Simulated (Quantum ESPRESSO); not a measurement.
The system is ZrO2 (Cubic zirconia), space group Fm-3m.

The structure is cubic, space group Fm-3m (No. 225). Conventional cell: a = 5.113 Å, b = 5.113 Å, c = 5.113 Å, α = 90.00°, β = 90.00°, γ = 90.00°. Nearest to Zr lie 8 O at 2.21 Å. Nearest to O lie 4 Zr at 2.21 Å. Farther neighbours and most contacts between anions are not listed.

```xyz
3
Lattice="-2.5565 0.0000 2.5565 0.0000 2.5565 2.5565 -2.5565 2.5565 0.0000" Properties=species:S:1:pos:R:3 pbc="T T T"
Zr    0.0000    0.0000    0.0000
O    -3.8348    3.8348    3.8348
O    -1.2783    1.2783    1.2783
```

Level of theory: DFT PBE, scalar-relativistic, plane waves, PseudoDojo norm-conserving pseudopotentials, in Quantum ESPRESSO 7.5. Run with cutoff 92 Ry, 8×8×8 k-mesh, fixed occupations, response threshold 1.00e-18, field response on, q point (0, 0, 0).

The database entry behind the starting cell differs from later determinations by our own check (about 0.5 % short), so it need not match the best structure at ambient conditions.

Question: What does the calculation give for the Born charge (rows field, columns displacement), before the sum rule?

Neutrality makes the Born charges add up to zero. The most electronegative element, O, alone carries negative charge. Symmetry leaves 2 kinds of site among the 3 atoms, and equivalent atoms share their principal values. Mean Born charge (rows field, columns displacement), before the sum rule: Zr1 5.75, O2 -2.87 e.

Born charge (rows field, columns displacement), before the sum rule (e), principal values of the symmetric part by kind of site:

| atom | atoms with these values | low | middle | high | mean |
| --- | --- | --- | --- | --- | --- |
| Zr1 | 1 | 5.75 | 5.75 | 5.75 | 5.75 |
| O2 | 2 | -2.87 | -2.87 | -2.87 | -2.87 |

In full for O2:

```
-2.87  0.00  0.00
 0.00 -2.87  0.00
 0.00  0.00 -2.87
```

Wall times in the study that this comes from, which may hold more runs than are used here (PBE, ZrO2, 3 atoms, k-mesh 8×8×8, cutoff 92 Ry), all on 4 MPI ranks of Intel Xeon Platinum 8375C at 2.90GHz (Ice Lake), shared host:

| program | run | wall time |
| --- | --- | --- |
| Quantum ESPRESSO's pw.x | SCF | 11 s |
| Quantum ESPRESSO's ph.x | phonons by linear response | 3.2 min |

Each time is that of one step. Some steps read the files of earlier runs, which need not all be listed here.

[Host names and launcher messages were left out of these logs when they were recorded.]

[Logs are printed without paths, hosts, clocks, repeated set-up lines and the standing remarks that a program may print on its own settings, such as how far it seeks lower states.]

[Hosts, paths, dates, database ids (printed as entryN), source tags and the programs' standing remarks are cut or masked in the printed files.]
